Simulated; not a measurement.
# What VRu (Pm-3m) distorts into, part 2 of 2

Wanted: the energy along a soft mode of VRu (Pm-3m) and the structure at the end.

DFT PBEsol, scalar-relativistic, plane waves, PAW; PAW set soft_1.

So far, highest frequency on the path or at a solved wavevector (cm⁻¹): step 2 (phonons on a q mesh) 271. Also lowest frequency on the path (cm⁻¹): step 2 -72.3.

**5. Energy along the mode, all amplitudes (two of the runs are shown above)**

An imaginary frequency means negative curvature, so the energy should fall and then rise again as anharmonic terms take over.

Numbers from this step:

| Property | Result |
| --- | --- |
| depth at the lowest point sampled | 0.151 meV/atom |
| largest atomic shift at that point | 0.04 Å |

Energy from the parent against largest atomic shift:

```tsv
largest atomic shift (Å)	energy from the parent (meV/atom)
0.0000	0
0.0400	-0.151
0.0800	0.22
0.1400	5.32
```

Displacement at unit largest shift by atom:

```tsv
atom	x (Å)	y (Å)	z (Å)	size
V1	-0.707	-0.707	0.000	1.000
V2	0.707	0.707	0.000	1.000
V3	0.707	0.707	0.000	1.000
V4	-0.707	-0.707	0.000	1.000
Ru5	0.000	0.000	-0.536	0.536
Ru6	0.000	0.000	-0.536	0.536
Ru7	0.000	0.000	0.536	0.536
Ru8	0.000	0.000	0.536	0.536
```

The lowest of the steps tried is at 0.04 Å, 0.151 meV/atom below the parent; the bottom of the well need not coincide with a step.

**6. Relaxing from the distorted cell**

Starting from the lowest point found, all atoms and the cell are let go, so that strain and other modes of the same symmetry can join in.

Contents of input.yaml:

```yaml
crystal:
  lattice:
    - [-2.9712170202, 2.9712170202, 0.0]
    - [-2.9712170202, -2.9712170202, -2.9712170202]
    - [-2.9712170202, -2.9712170202, 2.9712170202]
  atoms:
    - { symbol: V, position: [0.5, 0.2547597114, 0.7547597114] }
    - { symbol: V, position: [0.0, -0.0047597114, 0.4952402886] }
    - { symbol: V, position: [0.5, 0.7452402886, 0.2452402886] }
    - { symbol: V, position: [0.0, 0.5047597114, 0.0047597114] }
    - { symbol: Ru, position: [0.0, 0.0036101419, -0.0036101419] }
    - { symbol: Ru, position: [0.5, 0.7536101419, 0.7463898581] }
    - { symbol: Ru, position: [0.0, 0.4963898581, 0.5036101419] }
    - { symbol: Ru, position: [0.5, 0.2463898581, 0.2536101419] }
kpoints:
  mp_grid: { grid: [8, 8, 8] }
hamiltonian:
  xc: pbesol
  pseudopotentials: { kind: paw, paw: { folder: soft_1 }, xc_functional: pbe }
scf:
  occupations: { method: gaussian, width: 0.15 }
output:
  forces: true
  stress: true
  eigenvalues: true
relax:
  adjacent_minimum: "off"
  f_tol: 0.002
  max_steps: 120
  cell: { stress_tol: 0.03 }
```

Started as:

```sh
> dft run input.yaml --threads 4 --pin off --max-ram 10240MiB --backend cpu --events-out ev --progress --plain --runs-dir out
```

Numbers of over 12 decimals in the logs are rounded to 6 here.

The log of the run:

```text
[...]
Crystal: 8 atoms, lattice volume = 104.921 Å³
Basis set: ecut = 420 eV, 2045 PW (Γ), exchange–correlation on 60×72×72 points (8 copies of the dense FFT grid, shifted against one another)
Bands: 70, of which v1, the nominal top of the filled ones, is band 58 counted from 1 (57 counted from 0)
Symmetry: 8 space group operations
[...]
k-points: 105 of 512
[...]
SCF iter   1: F=—  HF=-34830.753734 eV  |F-HF|=—  |Δ(HF+E_count)|=         —  Δρ=3.71e-1  dr2=2.29e2  ethr=3.10e-3  ⟨swp⟩=4.2  Hψ=22882  notcnv=0
[...]
SCF iter   9: F=-34809.155586 eV  HF=-34809.155586 eV  |F-HF|=5.62e-8  |Δ(HF+E_count)|=   2.18e-7  Δρ=8.60e-6  dr2=6.88e-8  ethr=8.62e-11  ⟨swp⟩=8.6  Hψ=26500  notcnv=0
SCF 1 converged in 9 iterations: F = -34809.155586 eV  dr2 = 6.88e-8
[...]
relax step   1: F+E_penalty+E_count = -34809.15558582 eV  Δ(F+E_penalty+E_count) = +0.000e0 eV  max|allowed force component| = 1.035e-2 eV/Å  Δτ_max = 0.0000 Å  P = +0.088 GPa  Ω = 104.921 Å³  (9 SCF iters, dr2 threshold 1.00e-7 eV, accepted)
Crystal: 8 atoms, lattice volume = 104.971 Å³
[...]
iter 1 solved again at ethr=2.57e-7 eV; its pass at ethr=3.10e-3 eV (dr2=2.98e-4 eV) is discarded
[...]
SCF iter   6: F=-34809.156021 eV  HF=-34809.156021 eV  |F-HF|=5.17e-10  |Δ(HF+E_count)|=   2.02e-9  Δρ=8.86e-7  dr2=6.88e-10  ethr=5.99e-12  ⟨swp⟩=1.7  Hψ=21455  notcnv=0
SCF 2 converged in 6 iterations: F = -34809.156021 eV  dr2 = 6.88e-10
relax step   2: F+E_penalty+E_count = -34809.15602106 eV  Δ(F+E_penalty+E_count) = -4.352e-4 eV  max|allowed force component| = 1.425e-2 eV/Å  Δτ_max = 0.0016 Å  P = -0.042 GPa  Ω = 104.971 Å³  energy of the carried Pulay correction = -7.266e-5 eV  (6 SCF iters, dr2 threshold 3.99e-7 eV, accepted)
Crystal: 8 atoms, lattice volume = 104.954 Å³
[...]
SCF iter   6: F=-34809.156178 eV  HF=-34809.156178 eV  |F-HF|=9.82e-10  |Δ(HF+E_count)|=   1.33e-9  Δρ=7.37e-7  dr2=1.16e-9  ethr=7.41e-12  ⟨swp⟩=1.9  Hψ=21970  notcnv=0
SCF 3 converged in 6 iterations: F = -34809.156178 eV  dr2 = 1.16e-9
relax step   3: F+E_penalty+E_count = -34809.15617751 eV  Δ(F+E_penalty+E_count) = -1.564e-4 eV  max|allowed force component| = 9.359e-3 eV/Å  Δτ_max = 0.0022 Å  P = +0.007 GPa  Ω = 104.954 Å³  energy of the carried Pulay correction = -4.768e-5 eV  (6 SCF iters, dr2 threshold 2.24e-8 eV, accepted)
[... from here on, the SCF cycles and remarks between the steps are left out ...]
relax step   4: F+E_penalty+E_count = -34809.15646307 eV  Δ(F+E_penalty+E_count) = -2.856e-4 eV  max|allowed force component| = 2.020e-2 eV/Å  Δτ_max = 0.0086 Å  P = -0.010 GPa  Ω = 104.968 Å³  energy of the carried Pulay correction = -6.928e-5 eV  (6 SCF iters, dr2 threshold 5.47e-9 eV, accepted)
relax step   5: F+E_penalty+E_count = -34809.15752987 eV  Δ(F+E_penalty+E_count) = -1.067e-3 eV  max|allowed force component| = 6.283e-2 eV/Å  Δτ_max = 0.0308 Å  P = +0.118 GPa  Ω = 104.965 Å³  energy of the carried Pulay correction = -6.501e-5 eV  (7 SCF iters, dr2 threshold 2.92e-8 eV, accepted)
relax step   6: F+E_penalty+E_count = -34809.01362514 eV  Δ(F+E_penalty+E_count) = +1.439e-1 eV  max|allowed force component| = 5.256e-1 eV/Å  Δτ_max = 0.1792 Å  P = +1.342 GPa  Ω = 104.965 Å³  energy of the carried Pulay correction = -6.382e-5 eV  (7 SCF iters, dr2 threshold 3.58e-7 eV, rejected (line search))
relax step   7: F+E_penalty+E_count = -34809.16875468 eV  Δ(F+E_penalty+E_count) = -1.122e-2 eV  max|allowed force component| = 1.239e-1 eV/Å  Δτ_max = 0.0419 Å  P = +0.318 GPa  Ω = 104.996 Å³  energy of the carried Pulay correction = -1.099e-4 eV  (11 SCF iters, accepted)
relax step   8: F+E_penalty+E_count = -34809.19270304 eV  Δ(F+E_penalty+E_count) = -2.395e-2 eV  max|allowed force component| = 1.009e-1 eV/Å  Δτ_max = 0.0373 Å  P = -0.008 GPa  Ω = 105.266 Å³  energy of the carried Pulay correction = -5.060e-4 eV  (6 SCF iters, dr2 threshold 8.00e-7 eV, accepted)
relax step   9: F+E_penalty+E_count = -34809.14529046 eV  Δ(F+E_penalty+E_count) = +4.741e-2 eV  max|allowed force component| = 2.776e-1 eV/Å  Δτ_max = 0.0729 Å  P = +0.418 GPa  Ω = 105.326 Å³  energy of the carried Pulay correction = -5.938e-4 eV  (6 SCF iters, dr2 threshold 8.00e-7 eV, rejected (line search))
relax step  10: F+E_penalty+E_count = -34809.20441400 eV  Δ(F+E_penalty+E_count) = -1.171e-2 eV  max|allowed force component| = 1.254e-2 eV/Å  Δτ_max = 0.0301 Å  P = -0.079 GPa  Ω = 105.364 Å³  energy of the carried Pulay correction = -6.497e-4 eV  (10 SCF iters, accepted)
relax step  11: F+E_penalty+E_count = -34809.20466036 eV  Δ(F+E_penalty+E_count) = -2.464e-4 eV  max|allowed force component| = 1.524e-2 eV/Å  Δτ_max = 0.0032 Å  P = +0.160 GPa  Ω = 105.268 Å³  energy of the carried Pulay correction = -5.091e-4 eV  (6 SCF iters, dr2 threshold 2.02e-7 eV, accepted)
relax step  12: F+E_penalty+E_count = -34809.20472686 eV  Δ(F+E_penalty+E_count) = -6.650e-5 eV  max|allowed force component| = 3.980e-3 eV/Å  Δτ_max = 0.0024 Å  P = -0.003 GPa  Ω = 105.328 Å³  energy of the carried Pulay correction = -5.972e-4 eV  (6 SCF iters, dr2 threshold 1.86e-7 eV, accepted)
relax step  13: F+E_penalty+E_count = -34809.20473029 eV  Δ(F+E_penalty+E_count) = -3.429e-6 eV  max|allowed force component| = 8.266e-4 eV/Å  Δτ_max = 0.0002 Å  P = -0.004 GPa  Ω = 105.329 Å³  energy of the carried Pulay correction = -5.981e-4 eV  (6 SCF iters, dr2 threshold 9.90e-10 eV, accepted)
relax step  14: F+E_penalty+E_count = -34809.20856656 eV  Δ(F+E_penalty+E_count) = -3.836e-3 eV  max|allowed force component| = 2.401e-3 eV/Å  Δτ_max = 0.0000 Å  P = +0.028 GPa  Ω = 105.329 Å³  stress off target by 1.76e-1 GPa  SCF on the basis re-selected at this cell (its energy is not comparable with the rows above)  (6 SCF iters)
relax step  15: F+E_penalty+E_count = -34809.20867249 eV  Δ(F+E_penalty+E_count) = -1.059e-4 eV  max|allowed force component| = 2.432e-3 eV/Å  Δτ_max = 0.0014 Å  P = +0.007 GPa  Ω = 105.345 Å³  energy of the carried Pulay correction = -8.111e-6 eV  (6 SCF iters, dr2 threshold 7.77e-8 eV, accepted)
relax step  16: F+E_penalty+E_count = -34809.20867345 eV  Δ(F+E_penalty+E_count) = -9.609e-7 eV  max|allowed force component| = 2.131e-4 eV/Å  Δτ_max = 0.0005 Å  P = +0.003 GPa  Ω = 105.346 Å³  energy of the carried Pulay correction = -9.900e-6 eV  (6 SCF iters, dr2 threshold 3.70e-10 eV, accepted)
[...]
SCF iter   8: F=-34809.208688 eV  HF=-34809.208688 eV  |F-HF|=0.00e0  |Δ(HF+E_count)|=    0.00e0  Δρ=7.06e-10  dr2=6.48e-16  ethr=1.00e-12  ⟨swp⟩=2.0  Hψ=20702  notcnv=0
SCF 17 converged in 8 iterations: F = -34809.208688 eV  dr2 = 6.48e-16
relax step  17: F+E_penalty+E_count = -34809.20868827 eV  Δ(F+E_penalty+E_count) = -1.482e-5 eV  max|allowed force component| = 2.130e-4 eV/Å  Δτ_max = 0.0000 Å  P = +0.003 GPa  Ω = 105.346 Å³  stress off target by 5.06e-3 GPa  SCF on the basis re-selected at this cell (its energy is not comparable with the rows above)  (8 SCF iters)
[...]
SCF converged after 8 iterations
Free energy (F): -34809.208688 eV
[...]
Internal energy: -34809.092555 eV  (E = F + TS)
E sigma→0 (E₀):  -34809.150622 eV
Entropy (-TS):   -0.116133 eV (-14.517 meV/atom)
Fermi energy:    20.877210 eV
[...]
--- Forces (eV/Å), atoms counted from 1 ---
  atom   1  V      0.00015948     0.00015948     0.00000000
  atom   2  V     -0.00015948    -0.00015948     0.00000000
  atom   3  V      0.00019366     0.00019366     0.00000000
  atom   4  V     -0.00019366    -0.00019366     0.00000000
  atom   5  Ru     0.00021296     0.00021296    -0.00008239
  atom   6  Ru    -0.00021296    -0.00021296    -0.00008239
  atom   7  Ru     0.00021296     0.00021296     0.00008239
  atom   8  Ru    -0.00021296    -0.00021296     0.00008239
  max |Σ_I F_I| component: 3.25e-19 eV/Å
--- Stress (GPa, compression-positive) ---
        0.001498      -0.000766       0.000000
       -0.000766       0.001498       0.000000
        0.000000       0.000000       0.005057
  P = ⅓ Tr σ = 0.0027 GPa (0.027 kbar)
--- Band table (eV; the first three rows and the last of 105) ---
  k-point 0: bands = [... 54 lower, 21.0017, 21.1301, 21.1408, 21.2966, 21.4137, 21.6978, 21.7137, 21.8348, ... 8 higher]
  k-point 1: bands = [... 54 lower, 20.9807, 21.1001, 21.1800, 21.2553, 21.4555, 21.5143, 21.5708, 21.7501, ... 8 higher]
  k-point 2: bands = [... 54 lower, 20.4361, 20.8462, 20.8472, 21.2008, 21.3763, 21.4137, 21.5950, 21.8636, ... 8 higher]
  k-point 104: bands = [... 54 lower, 19.5396, 19.5396, 19.9853, 19.9853, 20.2192, 20.2192, 20.9128, 20.9128, ... 8 higher]
--- Relaxed structure (15 steps of the walk, 13 accepted, 2 SCFs on fresh bases) ---
  F+E_penalty+E_count = -34809.20868827 eV   max|allowed force component| = 2.130e-4 eV/Å   (the final SCF, on the basis selected at the relaxed cell)
  cell:  # Å, volume = 105.3456 Å³
    - [-2.902676, 2.902676, 0.0]
    - [-2.897891, -2.897891, -3.130949]
    - [-2.897891, -2.897891, 3.130949]
  atoms:
    - { symbol: V, position: [0.5, 0.268522, 0.768522] }
    - { symbol: V, position: [0.0, -0.018522, 0.481478] }
    - { symbol: V, position: [0.500000, 0.733956, 0.233956] }
    - { symbol: V, position: [0.0, 0.516044, 0.016044] }
    - { symbol: Ru, position: [-3.2526065174565133e-19, 0.017426, -0.019053] }
    - { symbol: Ru, position: [0.5, 0.769053, 0.732574] }
    - { symbol: Ru, position: [0.0, 0.480947, 0.517426] }
    - { symbol: Ru, position: [0.5, 0.232574, 0.269053] }
```

Wall time 3.8 min (4 threads of Arm Neoverse V1, shared host); peak memory 0.91 GiB.

Step by step:

```tsv
step	energy less that of the first step (eV)	largest force component (eV/Å)	pressure (GPa)	volume (Å³)
1	0.0000	0.0104	0.09	104.92
2	-0.0004	0.0142	-0.04	104.97
3	-0.0006	0.0094	0.01	104.95
4	-0.0009	0.0202	-0.01	104.97
5	-0.0019	0.0628	0.12	104.97
6	0.1420	0.5256	1.34	104.96
7	-0.0132	0.1239	0.32	105.00
8	-0.0371	0.1009	-0.01	105.27
9	0.0103	0.2776	0.42	105.33
10	-0.0488	0.0125	-0.08	105.36
11	-0.0491	0.0152	0.16	105.27
12	-0.0491	0.0040	0.00	105.33
13	-0.0491	0.0008	0.00	105.33
14*	-0.0530	0.0024	0.03	105.33
15	-0.0531	0.0024	0.01	105.34
16	-0.0531	0.0002	0.00	105.35
17*	-0.0531	0.0002	0.00	105.35
```

Relaxation steps marked * repeat the geometry before them on a plane-wave basis chosen anew for their cell, so energy and pressure can jump there. Relaxation steps 6, 9 were tried and not accepted.

Forces are held to the 8 operations that the run works with; a distortion that breaks them can't arise in this run.

```tsv
conventional cell, symmetrised	before	after	change
a (Å)	5.942	6.262	+5.4 %
b (Å)	8.404	8.196	-2.5 %
c (Å)	4.202	4.105	-2.3 %
volume (Å³/atom)	13.12	13.17	+0.4 %
```

The atoms that moved most (Å, as changes of fractional coordinates times the final cell):

```tsv
atom	dx	dy	dz	length
V1	-0.080	-0.080	0.000	0.113
V2	0.080	0.080	0.000	0.113
V3	0.065	0.065	0.000	0.092
V4	-0.065	-0.065	0.000	0.092
Ru5	0.005	0.005	-0.092	0.092
Ru7	0.005	0.005	0.092	0.092
Ru8	-0.005	-0.005	0.092	0.092
Ru6	-0.005	-0.005	-0.092	0.092
```

This step gave:

```yaml
pressure: 0.002684 GPa
volume_per_atom: 13.17 Å³
```

The distorted start has space group Cmcm; the relaxation ends in Cmcm.

**7. The new phase in its own primitive cell**

The relaxed structure is symmetrised, reduced to its primitive cell and relaxed tightly, as its phonons need.

input.yaml, the sections that differ from step 6:

```yaml
crystal:
  lattice:
    - [3.1309490308, -4.0982360847, 0.0]
    - [3.1309490308, 4.0982360847, 0.0]
    - [0.0, 0.0, 4.1050041149]
  atoms:
    - { symbol: V, position: [0.8564782706, 0.1435217294, 0.25] }
    - { symbol: V, position: [0.1435217294, 0.8564782706, 0.75] }
    - { symbol: V, position: [0.3910440515, 0.6089559485, 0.25] }
    - { symbol: V, position: [0.6089559485, 0.3910440515, 0.75] }
    - { symbol: Ru, position: [0.6440532534, 0.8924261249, 0.75] }
    - { symbol: Ru, position: [0.8924261249, 0.6440532534, 0.25] }
    - { symbol: Ru, position: [0.1075738751, 0.3559467466, 0.75] }
    - { symbol: Ru, position: [0.3559467466, 0.1075738751, 0.25] }
kpoints:
  mp_grid: { grid: [8, 8, 10] }
relax:
  adjacent_minimum: "off"
  f_tol: 0.001
  max_steps: 60
  cell: { stress_tol: 0.01 }
# hamiltonian, scf, output: as in step 6
```

The log of the run:

```text
[...]
Crystal: 8 atoms, lattice volume = 105.346 Å³
Basis set: ecut = 420 eV, 2067 PW (Γ), exchange–correlation on 72×72×60 points (8 copies of the dense FFT grid, shifted against one another)
Bands: 70, of which v1, the nominal top of the filled ones, is band 58 counted from 1 (57 counted from 0)
Symmetry: 8 space group operations
[...]
k-points: 126 of 640
[...]
atoms:
    - { symbol: V, position: [0.856585, 0.143415, 0.250000] }
    - { symbol: V, position: [0.143415, 0.856585, 0.75] }
    - { symbol: V, position: [0.390926, 0.609074, 0.250000] }
    - { symbol: V, position: [0.609074, 0.390926, 0.75] }
    - { symbol: Ru, position: [0.644000, 0.892352, 0.75] }
    - { symbol: Ru, position: [0.892352, 0.644000, 0.250000] }
    - { symbol: Ru, position: [0.107648, 0.356000, 0.75] }
    - { symbol: Ru, position: [0.356000, 0.107648, 0.250000] }
[key lines of the parts left out:]
SCF converged after 8 iterations
Free energy (F): -34809.205928 eV
Fermi energy:    20.879550 eV
P = ⅓ Tr σ = 0.0009 GPa (0.009 kbar)
```

Elapsed: 1.8 min, on 4 threads; peak memory 0.99 GiB.

Little changed from the start: no atom moved by 0.005 Å and no cell edge by 0.1 %.

This step gave:

```
pressure : 8.90e-4 GPa
```

The largest force component left is 0.36 meV/Å and the pressure is 0.001 GPa, within the tolerances set. The cell now holds 13.17 Å³/atom.

**8. The phases reached**

The phases reached along the modes that were followed are set side by side.

Energies are those of the first relaxation, on the mesh of the frozen mode; space group, volume and gap are those of the last relaxation. Phases, by row:

```tsv
mode frozen in	space group	energy from parent (meV/atom)	volume (Å³/atom)	gap on mesh (eV)	lowest zone-centre optical mode (cm⁻¹)	largest shift (Å)
parent	Pm-3m	0	13.12	0	–	–
q = (0.25, 0.25, 0.25), 72i cm⁻¹	R-3m	-1.82	13.13	0	–	0.084
q = (0.25, 0.25, -0.5), 26i cm⁻¹	Cmcm	-8.09	13.17	0	–	0.152
```

**9. Results**

| Item | Value |
| --- | --- |
| unstable mode of the parent | q = (0.25, 0.25, -0.5), 26i cm⁻¹ |
| depth at the lowest point sampled | 0.151 meV/atom |
| largest atomic shift at that point | 0.04 Å |
| space group reached (within 0.01 Å) | Cmcm |
| energy gained over the parent (first relaxation, on the mesh of the frozen mode) | 8.09 meV/atom |
| volume per atom, phase reached | 13.2 Å³ |

In words: Along this mode the structure falls into Cmcm, 8.09 meV/atom below the parent. At the parent's cell the well is 0.151 meV/atom deep on the steps tried, with its lowest point at a shift of 0.04 Å. Relaxing atoms and cell changes the gain by +7.94 meV/atom against the lowest step (energies at zero smearing). Most of the total comes from this relaxation. The modes of the phase reached were not computed on this path. How so shallow a well moves with the k mesh was not tested. Of the 2 patterns followed to their end from this parent, this one reaches the lowest energy. Each path keeps the symmetry of its pattern, so a lower phase may lie along a pattern not tried. Some magnetic starts kept moments in single points, but the one carried on lost them, and the others were not relaxed, so the runs shown are non-magnetic; if the real compound is magnetic, its cell and modes can differ much. With no gap, or one that is small against the smearing, the frequencies hang on the k mesh and the smearing, most of all near Kohn anomalies. The phonon runs are without spin polarisation, although the cell has an odd electron count. The PAW files were made for PBE and serve the other functionals too. A phonon run warned that its eigensolver left some bands unconverged in a pass.

[Logs are printed without paths, hosts, clocks, repeated set-up lines and the standing remarks that a program may print on its own settings, such as how far it seeks lower states.]

[Hosts, paths, dates, database ids (printed as entryN), source tags and the programs' standing remarks are cut or masked in the printed files.]
